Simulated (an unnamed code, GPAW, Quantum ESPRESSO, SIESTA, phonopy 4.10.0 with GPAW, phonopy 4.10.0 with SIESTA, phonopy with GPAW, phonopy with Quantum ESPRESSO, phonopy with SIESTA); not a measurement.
# BP (F-43m): phonons from several programs, part 2 of 3

How far do programs and bases agree on the phonons of BP (F-43m)?

Quantum ESPRESSO 7.5; DFT PBE, plane waves, GBRV ultrasoft pseudopotentials (first level; the others are named where they enter).

So far, highest frequency (cm⁻¹): step 5 (force constants by phonopy, Quantum ESPRESSO PBE (own cell)) 804.

**8. From forces to phonons, GPAW PBE (own cell)**

Level of this step: DFT PBE, scalar-relativistic, plane waves, GPAW PAW setups (phonopy 4.10.0 with GPAW).

phonons.py reads:

```python
import numpy as np
import phonopy

ph = phonopy.load('phonopy_disp.yaml', produce_fc=False, is_nac=False)
f = np.load('forces.npy')
ph.forces = f - f.mean(axis=1, keepdims=True)
ph.produce_force_constants()
ph.symmetrize_force_constants()
ph.run_mesh([2, 2, 2], is_gamma_center=True)
for q, w, x in zip(ph.mesh.qpoints, ph.mesh.weights, ph.mesh.frequencies):
    print('q', np.round(q, 4), 'weight', w, 'THz', np.round(x, 3))
ph.run_mesh([15, 15, 15], is_gamma_center=True)
ph.run_thermal_properties(temperatures=[100, 300], cutoff_frequency=0.05)
for t, F, S, C in zip(*ph.thermal_properties.thermal_properties):
    print(f'T {t:.0f} K  F {F:.3f} kJ/mol  S {S:.3f} J/K/mol  Cv {C:.3f} J/K/mol')
```

The run is started by

```sh
python phonons.py
```

Log:

```text
q [0. 0. 0.] weight 1 THz [-0.     0.     0.    24.006 24.006 24.006]
q [-0.5  0.   0. ] weight 4 THz [ 6.719  6.719 15.175 22.535 22.735 22.735]
q [-0.5 -0.5  0. ] weight 3 THz [ 9.375  9.375 15.758 21.038 21.038 23.421]
T 100 K  F 19.240 kJ/mol  S 2.753 J/K/mol  Cv 6.808 J/K/mol
T 300 K  F 16.918 kJ/mol  S 21.337 J/K/mol  Cv 29.549 J/K/mol
```

Numbers from this step:

* highest optical zone-centre mode (no LO-TO term): 800.8 cm⁻¹
* lowest optical zone-centre mode: 800.8 cm⁻¹
* lowest mode on the q mesh (acoustic ones at the zone centre apart): 224.1 cm⁻¹

No LO-TO term; unit eigenvectors of the mass-weighted matrix. The modes at Γ (shares of kinetic energy by element, %):

```csv
mode,frequency (cm⁻¹),symmetry,B %,P %
1,0.0,T2,26,74
2,0.0,T2,26,74
3,0.0,T2,26,74
4,800.8,T2,74,26
5,800.8,T2,74,26
6,800.8,T2,74,26
```

Frequencies (cm⁻¹) at each irreducible wavevector; negative means imaginary. Frequencies by wavevector:

```csv
q (fractions),star,mode 1,mode 2,mode 3,mode 4,mode 5,mode 6
0 0 0,1,0,0,0,800.8,800.8,800.8
-0.5 0 0,4,224.1,224.1,506.2,751.7,758.4,758.4
-0.5 -0.5 0,3,312.7,312.7,525.6,701.8,701.8,781.2
```

Phonopy, no LO-TO term. Phonon branches along the path, in cm⁻¹:

```csv
point,branch 1,branch 2,branch 3,branch 4,branch 5,branch 6
Γ,0,0,0,801,801,801
halfway,202,202,351,761,761,803
X,313,313,526,702,702,781
halfway,307,342,515,703,706,776
U,290,395,486,705,719,767
jump to K,290,395,486,705,719,767
halfway,175,246,362,768,774,781
Γ,0,0,0,801,801,801
halfway,152,152,330,781,781,789
L,224,224,506,752,758,758
halfway,264,337,488,723,743,761
W,344,383,474,708,720,756
halfway,328,343,505,705,709,771
X,313,313,526,702,702,781
```

The phonon branches as a text plot (rows in cm⁻¹):

```
    788 |****************      ****************               ***
    754 |      **        ********             ****************
    721 |        ****  *******                       **********
    687 |            ****                                      **
    653 |
    620 |
    586 |
    553 |
    519 |           *****                        ***          ***
    486 |         **     ***                    *   **********
    452 |        *          **                 *
    419 |                 **  *               *
    385 |       *        *  ** *             *         ******
    352 |      *        *       *                     *   ****
    318 |           *****     *  *          *        *  **   ****
    285 |     *   **     ***   *           *           *
    251 |    *   *          **  * *                ****
    218 |      **             *  * *      *    ******
    184 |   * *                **        *   **
    151 |    *                   ** *       *
    117 |  **                     **    * **
     84 |  *                       ****  *
     50 | *                         *** *
     17 |*                           ***
         Γ           X  U|K            Γ         L        W     X
```

Phonopy on the run's constants, 21x21x21 mesh, Gaussian sigma 6.1 cm-1. The phonon density of states by wavenumber; read off at these points; values in 1/cm⁻¹/cell:

```csv
wavenumber (cm⁻¹),B,P
0.0,8.7e-6,1.9e-5
25.0,2.1e-5,5.8e-5
50.0,5.7e-5,1.5e-4
75.0,1.4e-4,3.9e-4
100.0,2.9e-4,8.4e-4
125.0,5.3e-4,0.00157
150.0,7.4e-4,0.00223
175.0,0.00103,0.00320
200.0,0.00136,0.00440
225.0,0.00240,0.00805
250.0,0.00263,0.00927
275.0,0.00250,0.00938
300.0,0.00227,0.00929
304.8,0.00237,0.00984
325.0,0.00153,0.00683
350.0,0.00115,0.00535
375.0,0.00121,0.00602
400.0,7.2e-4,0.00400
425.0,4.3e-4,0.00289
450.0,4.7e-4,0.00487
475.0,5.0e-4,0.0151
480.9,4.5e-4,0.0155
500.0,1.3e-4,0.00617
525.0,7.4e-6,5.5e-4
550.0,0,0
575.0,0,0
600.0,0,0
625.0,0,0
650.0,0,0
675.0,0,0
700.0,0.00681,0.00117
725.0,0.0221,0.00356
750.0,0.0269,0.00601
763.7,0.0425,0.00888
775.0,0.0301,0.00603
800.0,0.00920,0.00247
825.0,5.2e-6,0
```

The highest mode goes from 804.5 cm⁻¹ in the first level to 804.3 cm⁻¹, in a cell 0.3 % larger.

**9. Side by side: Quantum ESPRESSO PBE GBRV ultrasoft 40 (own cell) and GPAW PBE 650 (own cell)**

Modes are matched by rank at each shared wavevector, so modes of unlike symmetry can be paired where their order differs.

Numbers from this step:

```
root-mean-square difference             : 0.7 cm⁻¹
largest difference                      : 1.23 cm⁻¹
root-mean-square difference on the path : 0.6 cm⁻¹
largest difference on the path          : 1.2 cm⁻¹
```

The 12 of 15 modes that differ most. Frequencies side by side:

```csv
q (reciprocal lattice),mode,Quantum ESPRESSO PBE GBRV ultrasoft 40 (own cell) (cm⁻¹),GPAW PBE 650 (own cell) (cm⁻¹)
0 0 0,4,800.6,800.8
0 0 0,5,800.6,800.8
-0.5 0 0,1,225.3,224.1
-0.5 0 0,2,225.3,224.1
-0.5 0 0,3,505.7,506.2
-0.5 0 0,4,752.8,751.7
-0.5 0 0,5,758.5,758.4
-0.5 0 0,6,758.5,758.4
-0.5 -0.5 0,1,313.8,312.7
-0.5 -0.5 0,2,313.8,312.7
-0.5 -0.5 0,3,525.5,525.6
-0.5 -0.5 0,6,782,781.2
```

Lines: Quantum ESPRESSO PBE GBRV ultrasoft 40 (own cell). Phonon branches along the path, in cm⁻¹:

```csv
point,branch 1,branch 2,branch 3,branch 4,branch 5,branch 6
Γ,0,0,0,801,801,801
halfway,203,203,351,761,761,804
X,314,314,526,702,702,782
halfway,308,343,514,703,706,777
U,291,396,486,706,719,768
K,291,396,486,706,719,768
halfway,176,247,362,768,774,781
Γ,0,0,0,801,801,801
halfway,153,153,330,781,781,789
L,225,225,506,753,758,758
halfway,265,338,488,724,744,761
W,344,384,474,708,721,757
halfway,329,344,505,705,709,772
X,314,314,526,702,702,782
```

The same for GPAW PBE 650 (own cell):

```csv
point,branch 1,branch 2,branch 3,branch 4,branch 5,branch 6
Γ,0,0,0,801,801,801
X,313,313,526,702,702,781
U,290,395,486,705,719,767
K,290,395,486,705,719,767
Γ,0,0,0,801,801,801
L,224,224,506,752,758,758
W,344,383,474,708,720,756
X,313,313,526,702,702,781
```

The first set of phonon branches as a text plot (rows in cm⁻¹):

```
    788 |****************      ****************               ***
    754 |      **        ********             ****************
    721 |        ****  *******                       **********
    687 |            ****                                      **
    654 |
    620 |
    587 |
    553 |
    520 |           *****                        ***          ***
    486 |         **     ***                    *   **********
    453 |        *          **                 *
    419 |                 **  *               *
    385 |       *        *  ** *             *         ******
    352 |      *       **       *                     *   *****
    318 |           *****     *  *          *        *  **   ****
    285 |     *   **     ***   *           *           *
    251 |    *   *          **  * *                ****
    218 |      **             *  * *      *    *****
    184 |   * *                **        *   **
    151 |    *                   ** *       *
    117 |  **                     **    * **
     84 |  *                       ****  *
     50 | *                         *** *
     17 |*                           ***
         Γ           X   K             Γ         L        W     X
```

Differences on the mesh leave out the acoustic modes at Γ and count each listed wavevector once.

The largest difference on the solved modes is 1.23 cm⁻¹, 0.15 % of the first level's highest frequency.

**10. Relaxing the cell, SIESTA PBE DZP**

A level has its own equilibrium cell, which is sought here; levels that aren't relaxed below take the first one's cell. Strictly confined atomic orbitals (DZP) keep the basis small; forces then carry an error of the basis and a ripple from the real-space grid.

This step: DFT PBE, numerical atomic orbitals (DZP), PseudoDojo norm-conserving pseudopotentials converted to PSML (SIESTA 5.4.2).

relax.py reads:

```python
import os
import numpy as np
from ase.io import read, write
from ase.units import Rydberg
from ase.calculators.siesta import Siesta
from ase.calculators.siesta.parameters import Species
from ase.constraints import FixSymmetry
from ase.optimize import BFGS
from ase.filters import FrechetCellFilter

def calculator(label):
    return Siesta(label='siesta', directory=label, command='mpirun -n 4 siesta < PREFIX.fdf > PREFIX.out', xc='PBE', basis_set='DZP',
                  energy_shift=0.01 * Rydberg, mesh_cutoff=800 * Rydberg, spin='non-polarized', pseudo_path=os.path.abspath('pseudo'), symlink_pseudos=True,
                  species=[Species(symbol=e, basis_set='DZP', pseudopotential=e + '.psml') for e in ['B', 'P']],
                  fdf_arguments={'kgrid.MonkhorstPack': ['8 0 0 0.0', '0 8 0 0.0', '0 0 8 0.0'], 'SCF.DM.Tolerance': 1e-6, 'MaxSCFIterations': 200, 'SCF.MustConverge': True,
                                 'ElectronicTemperature': '0.01 eV', 'SCF.Mixer.Weight': 0.2, 'SCF.Mixer.History': 8, 'Diag.ParallelOverK': True,
                                 'Grid.CellSampling': ['0.5 0.5 0.0', '0.5 0.0 0.5', '0.0 0.5 0.5']})

atoms = read('POSCAR')
atoms.set_constraint(FixSymmetry(atoms, symprec=1e-3))
atoms.calc = calculator('relax')
opt = BFGS(FrechetCellFilter(atoms), trajectory='relax.traj')
if not opt.run(fmax=0.002, steps=80):
    raise RuntimeError('relaxation not converged')
print('cell', atoms.cell.cellpar().round(4), 'volume per atom', round(atoms.get_volume() / len(atoms), 4))
```

POSCAR reads:

```
B  P 
 1.0000000000000000
     0.0000000000000000    2.2731208999999986    2.2731208999999990
     2.2731208999999990    0.0000000000000000    2.2731208999999986
     2.2731208999999990    2.2731208999999981    0.0000000000000000
 B   P  
   1   1
Direct
  0.0000000000000000  0.0000000000000000  0.0000000000000000
  0.2500000000000000  0.2500000000000000  0.2500000000000001
```

The run is started by

```sh
python relax.py
```

Log:

```text
[clock times left out]
Step          Energy          fmax
BFGS:    0     -269.033743        0.201163
BFGS:    1     -269.035234        0.146179
BFGS:    2     -269.036905        0.000747
cell [ 3.2316  3.2316  3.2316 60.     60.     60.    ] volume per atom 11.9321
```

Relaxation path:

```csv
step,energy less that of the first step (eV),largest force (eV/Å),volume (Å³)
1,0.0000,0.0002,23.49
2,-0.0015,0.0002,23.59
3,-0.0032,0.0002,23.86
```

```csv
"conventional cell, symmetrised",before,after,change
a (Å),4.546,4.570,+0.5 %
b (Å),4.546,4.570,+0.5 %
c (Å),4.546,4.570,+0.5 %
volume (Å³/atom),11.75,11.93,+1.6 %
```

The relaxed structure:

```cif
data_structure
_symmetry_space_group_name_H-M 'P 1'
_symmetry_Int_Tables_number 1
_cell_length_a 3.2316
_cell_length_b 3.2316
_cell_length_c 3.2316
_cell_angle_alpha 60.000
_cell_angle_beta 60.000
_cell_angle_gamma 60.000
_cell_volume 23.86
loop_
_atom_site_label
_atom_site_type_symbol
_atom_site_fract_x
_atom_site_fract_y
_atom_site_fract_z
_atom_site_occupancy
B1 B 0.00000 0.00000 0.00000 1
P2 P 0.25000 0.25000 0.25000 1
```

Numbers from this step:

| Property | Result |
| --- | --- |
| volume per atom | 11.93 Å³ |

Its volume is 1.6 % above that of the first level.

**11. Displaced cells, SIESTA PBE DZP (own cell)**

forces.py reads:

```python
import os
import numpy as np
from ase.io import read, write
from ase.units import Rydberg
from ase.calculators.siesta import Siesta
from ase.calculators.siesta.parameters import Species
from glob import glob

def calculator(label):
    return Siesta(label='siesta', directory=label, command='mpirun -n 4 siesta < PREFIX.fdf > PREFIX.out', xc='PBE', basis_set='DZP',
                  energy_shift=0.01 * Rydberg, mesh_cutoff=800 * Rydberg, spin='non-polarized', pseudo_path=os.path.abspath('pseudo'), symlink_pseudos=True,
                  species=[Species(symbol=e, basis_set='DZP', pseudopotential=e + '.psml') for e in ['B', 'P']],
                  fdf_arguments={'kgrid.MonkhorstPack': ['4 0 0 0.0', '0 4 0 0.0', '0 0 4 0.0'], 'SCF.DM.Tolerance': 1e-6, 'MaxSCFIterations': 200, 'SCF.MustConverge': True,
                                 'ElectronicTemperature': '0.01 eV', 'SCF.Mixer.Weight': 0.2, 'SCF.Mixer.History': 8, 'Diag.ParallelOverK': True,
                                 'Grid.CellSampling': ['0.5 0.5 0.0', '0.5 0.0 0.5', '0.0 0.5 0.5']})

forces = []
for name in sorted(glob('POSCAR-*')):
    atoms = read(name, format='vasp')
    atoms.calc = calculator(name.replace('POSCAR', 'disp'))
    forces.append(atoms.get_forces())
    print(name, 'energy', round(atoms.get_potential_energy(), 6), 'eV  largest force', round(float(abs(forces[-1]).max()), 5), 'eV/A', flush=True)
np.save('forces.npy', np.array(forces))
```

POSCAR reads:

```
B  P 
 1.0000000000000000
     0.0000000000000000    2.2851019999999984    2.2851019999999993
     2.2851019999999997    0.0000000000000000    2.2851019999999993
     2.2851019999999997    2.2851019999999984    0.0000000000000000
 B   P  
   1   1
Direct
  0.0000000000000000  0.0000000000000000  0.0000000000000000
  0.2500000000000000  0.2500000000000000  0.2500000000000000
```

displace.py reads:

```python
import phonopy
from phonopy.interface.calculator import read_crystal_structure, write_supercells_with_displacements

cell, info = read_crystal_structure('POSCAR', interface_mode='vasp')
ph = phonopy.Phonopy(cell, supercell_matrix=[2, 2, 2], primitive_matrix='P')
ph.generate_displacements(distance=0.02)
write_supercells_with_displacements('vasp', ph.supercell, ph.supercells_with_displacements)
ph.save('phonopy_disp.yaml')
print(len(ph.supercells_with_displacements), 'displaced supercells of', len(ph.supercell), 'atoms')
```

The run is started by

```sh
python displace.py
python forces.py
```

Log:

```text
POSCAR-001 energy -2152.291199 eV  largest force 0.28395 eV/A
POSCAR-002 energy -2152.290586 eV  largest force 0.32709 eV/A
```

Numbers from this step:

```yaml
net_force_left_over_by_displaced_cell: 8.40e-4, 6.40e-4 eV/Å
```

The largest force components lie between 0.28 and 0.33 eV/Å.

**12. Force constants by phonopy, SIESTA PBE DZP (own cell)**

phonons.py is that of step 8.

The run is started by

```sh
python phonons.py
```

Log:

```text
q [0. 0. 0.] weight 1 THz [-0.    -0.     0.    24.392 24.392 24.392]
q [-0.5  0.   0. ] weight 4 THz [ 6.705  6.705 15.345 22.954 23.184 23.184]
q [-0.5 -0.5  0. ] weight 3 THz [ 9.343  9.343 15.896 21.587 21.587 23.81 ]
T 100 K  F 19.539 kJ/mol  S 2.738 J/K/mol  Cv 6.765 J/K/mol
T 300 K  F 17.240 kJ/mol  S 21.085 J/K/mol  Cv 29.174 J/K/mol
```

Worked out from the results:

| Property | Result |
| --- | --- |
| highest optical zone-centre mode (no LO-TO term) | 813.6 cm⁻¹ |
| lowest optical zone-centre mode | 813.6 cm⁻¹ |
| lowest mode on the q mesh (acoustic ones at the zone centre apart) | 223.6 cm⁻¹ |

No LO-TO term; unit eigenvectors of the mass-weighted matrix. The modes at Γ (shares of kinetic energy by element, %):

```csv
mode,frequency (cm⁻¹),symmetry,B %,P %
1,0.0,T2,26,74
2,0.0,T2,26,74
3,0.0,T2,26,74
4,813.6,T2,74,26
5,813.6,T2,74,26
6,813.6,T2,74,26
```

Frequencies (cm⁻¹) at each irreducible wavevector; negative means imaginary. Frequencies by wavevector:

```csv
q (fractions),star,mode 1,mode 2,mode 3,mode 4,mode 5,mode 6
0 0 0,1,0,0,0,813.6,813.6,813.6
-0.5 0 0,4,223.6,223.6,511.8,765.7,773.3,773.3
-0.5 -0.5 0,3,311.7,311.7,530.2,720.1,720.1,794.2
```

The highest mode goes from 804 cm⁻¹ in the first level to 817 cm⁻¹, in a cell 1.6 % larger.

**13. The two compared: Quantum ESPRESSO PBE GBRV ultrasoft 40 (own cell) and SIESTA PBE DZP (own cell)**

Modes are paired by rank here, not by symmetry.

The SIESTA run has an energy shift of 0.01 Ry.

Numbers from this step:

| Item | Value |
| --- | --- |
| root-mean-square difference | 11.57 cm⁻¹ |
| largest difference | 18.31 cm⁻¹ |
| root-mean-square difference on the path | 10.8 cm⁻¹ |
| largest difference on the path | 18.3 cm⁻¹ |

The 12 of 15 modes that differ most. Frequencies side by side:

```csv
q (reciprocal lattice),mode,Quantum ESPRESSO PBE GBRV ultrasoft 40 (own cell) (cm⁻¹),SIESTA PBE DZP (own cell) (cm⁻¹)
0 0 0,4,800.6,813.6
0 0 0,5,800.6,813.6
0 0 0,6,800.6,813.6
-0.5 0 0,3,505.7,511.8
-0.5 0 0,4,752.8,765.7
-0.5 0 0,5,758.5,773.3
-0.5 0 0,6,758.5,773.3
-0.5 -0.5 0,1,313.8,311.7
-0.5 -0.5 0,3,525.5,530.2
-0.5 -0.5 0,4,701.8,720.1
-0.5 -0.5 0,5,701.8,720.1
-0.5 -0.5 0,6,782,794.2
```

Lines: Quantum ESPRESSO PBE GBRV ultrasoft 40 (own cell). The phonon branches at the labelled points (cm⁻¹):

```csv
point,branch 1,branch 2,branch 3,branch 4,branch 5,branch 6
Γ,0,0,0,801,801,801
halfway,203,203,351,761,761,804
X,314,314,526,702,702,782
halfway,308,343,514,703,706,777
U,291,396,486,706,719,768
K,291,396,486,706,719,768
halfway,176,247,362,768,774,781
Γ,0,0,0,801,801,801
halfway,153,153,330,781,781,789
L,225,225,506,753,758,758
halfway,265,338,488,724,744,761
W,344,384,474,708,721,757
halfway,329,344,505,705,709,772
X,314,314,526,702,702,782
```

The same for SIESTA PBE DZP (own cell):

```csv
point,branch 1,branch 2,branch 3,branch 4,branch 5,branch 6
Γ,0,0,0,814,814,814
X,312,312,530,720,720,794
U,289,395,491,721,736,782
K,289,395,491,721,736,782
Γ,0,0,0,814,814,814
L,224,224,512,766,773,773
W,344,382,480,726,734,773
X,312,312,530,720,720,794
```

The first set of phonon branches as a text plot (rows in cm⁻¹):

```
    800 |************            *************
    766 |    ***     *************          *********************
    732 |       ***      ******                    **********
    698 |          *********                           **********
    664 |
    630 |
    596 |
    562 |
    528 |           ****                                       **
    494 |          *    **                      ********    ***
    460 |         *       ****                 *        ****
    426 |        *            *               *
    391 |       *        ****  *             *         *****
    357 |      *       **    *  *                         ****
    323 |           ****      *  *          *        ** **  *****
    289 |     *   **    ****   *           *           *
    255 |    *   *          **  * *                ****
    221 |       *             *           *    ******
    187 |   * **               *** *     *   **
    153 |    *                   ** *       *
    119 |  **                     **    * **
     85 |  *                       ****  *
     51 | *                         *** *
     17 |*                           ***
         Γ           X   K             Γ         L        W     X
```

Differences on the mesh leave out the acoustic modes at Γ and count each listed wavevector once.

The largest difference on the solved modes is 18.3 cm⁻¹, 2.3 % of the first level's highest frequency, between 702 and 720 cm⁻¹ as paired by rank.

**14. Displaced cells, SIESTA PBE DZP**

Changes to forces.py since step 11:

```diff
@@ -10,3 +10,3 @@
     return Siesta(label='siesta', directory=label, command='mpirun -n 4 siesta < PREFIX.fdf > PREFIX.out', xc='PBE', basis_set='DZP',
-                  energy_shift=0.01 * Rydberg, mesh_cutoff=800 * Rydberg, spin='non-polarized', pseudo_path=os.path.abspath('pseudo'), symlink_pseudos=True,
+                  energy_shift=0.002 * Rydberg, mesh_cutoff=800 * Rydberg, spin='non-polarized', pseudo_path=os.path.abspath('pseudo'), symlink_pseudos=True,
                   species=[Species(symbol=e, basis_set='DZP', pseudopotential=e + '.psml') for e in ['B', 'P']],
```

POSCAR reads:

```
B  P 
 1.0000000000000000
     0.0000000000000000    2.2731208999999986    2.2731208999999990
     2.2731208999999990    0.0000000000000000    2.2731208999999986
     2.2731208999999990    2.2731208999999981    0.0000000000000000
 B   P  
   1   1
Direct
  0.0000000000000000  0.0000000000000000  0.0000000000000000
  0.2500000000000000  0.2500000000000000  0.2500000000000001
```

displace.py is that of step 11.

The run is started by

```sh
python displace.py
python forces.py
```

Log:

```text
POSCAR-001 energy -2152.156059 eV  largest force 0.29486 eV/A
POSCAR-002 energy -2152.155448 eV  largest force 0.33798 eV/A
```

Numbers from this step:

- net force left over, by displaced cell: 8.00e-5, 1.70e-4 eV/Å

The largest force components lie between 0.29 and 0.34 eV/Å.

(Continued in part 3 of 3.)

[Host names and launcher messages were left out of these logs when they were recorded.]

[Logs are printed without paths, hosts, clocks, repeated set-up lines and the standing remarks that a program may print on its own settings, such as how far it seeks lower states.]

[Hosts, paths, dates, database ids (printed as entryN), source tags and the programs' standing remarks are cut or masked in the printed files.]
